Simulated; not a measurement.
# BP (F-43m): ε0 against volume, fitted and tested on a withheld row

System: BP (F-43m), 1 B and 1 P in the cell. From the study “BP (F-43m): zone-centre modes under pressure”.

Method: DFT PBE, scalar-relativistic, plane waves, PAW; PAW set soft_1. Settings shared by all rows: cutoff 420 eV. Only the zone centre was solved, so an instability at another wavevector cannot show here.

Each row is one cell with its response, relaxed at fixed volume as far as symmetry leaves anything free; energies are extrapolated to zero smearing, and E0 is that at rest; shape and atoms are relaxed in each cell where symmetry leaves them free.

Results; the value marked ? is withheld:

| volume (Å³/atom) | ε0 |
| --- | --- |
| 10.585 | 9.4007 |
| 10.82 | 9.3599 |
| 11.055 | 9.3251 |
| 11.29 | 9.2963 |
| 11.525 | 9.2735 |
| 11.643 | 9.2644 |
| 11.761 | 9.2567 |
| 11.996 | 9.2464 |
| 12.231 | 9.2422 |
| 12.466 | ? |

**Question.** Fit the rows given and predict the ε0 at volume = 12.466 Å³/atom.

**Law.** No simple law fixes how ε0 follows the volume; over a few percent its logarithm is smooth, so a cubic in u = ln(V/11.643) is fitted. In symbols, ln ε0 = c0 + c1 u + c2 u² + c3 u³.

**Fit.** Least squares on 9 rows gives c0 = 2.22617, c1 = -0.08872, c2 = 0.769282 and c3 = 0.948325.

| volume (Å³/atom) | ln ε0 | computed | fit | computed − fit |
| --- | --- | --- | --- | --- |
| 10.585 | 2.2408 | 9.4007 | 9.40070 | 0.00000 |
| 10.82 | 2.2364 | 9.3599 | 9.35990 | 0.00000 |
| 11.055 | 2.2327 | 9.3251 | 9.32502 | 0.00008 |
| 11.29 | 2.2296 | 9.2963 | 9.29617 | 0.00013 |
| 11.525 | 2.2272 | 9.2735 | 9.27342 | 0.00008 |
| 11.643 | 2.2262 | 9.2644 | 9.26432 | 0.00008 |
| 11.761 | 2.2253 | 9.2567 | 9.25676 | -0.00006 |
| 11.996 | 2.2242 | 9.2464 | 9.24638 | 0.00002 |
| 12.231 | 2.2238 | 9.2422 | 9.24220 | 0.00000 |

At u = 0 the slope d ln ε0 / d ln V is -0.0887, so ε0 falls as the cell expands.

**Prediction.** At volume = 12.466 Å³/atom, the fit gives ln ε0 = 2.2240, so the law predicts 9.24424. The computed value is 9.2445, 0.00026 above the prediction (under 0.1 % of it). The row lies beyond the fitted rows, so this is an extrapolation.

Measured cost of this study's runs, whether or not they are used above (PBE, BP, 2 atoms, cutoff 420 eV), all on 4 threads of AMD EPYC 7B13 (Zen 3), shared host:

| run | k-mesh | runs | wall time |
| --- | --- | --- | --- |
| cell relaxation | 10×10×10 | 1 | 1.5 s |
| cell relaxation | 12×12×12 | 1 | 1.1 s |
| DFPT phonons and Raman tensors | 12×12×12 | 1 | 25 s |
| SCF | 12×12×12 | 9 | 0.49 to 0.55 s each |
| DFPT phonons | 12×12×12 | 9 | 8.4 to 9 s each |

[Hosts, paths, dates, database ids (printed as entryN), source tags and the programs' standing remarks are cut or masked in the printed files.]
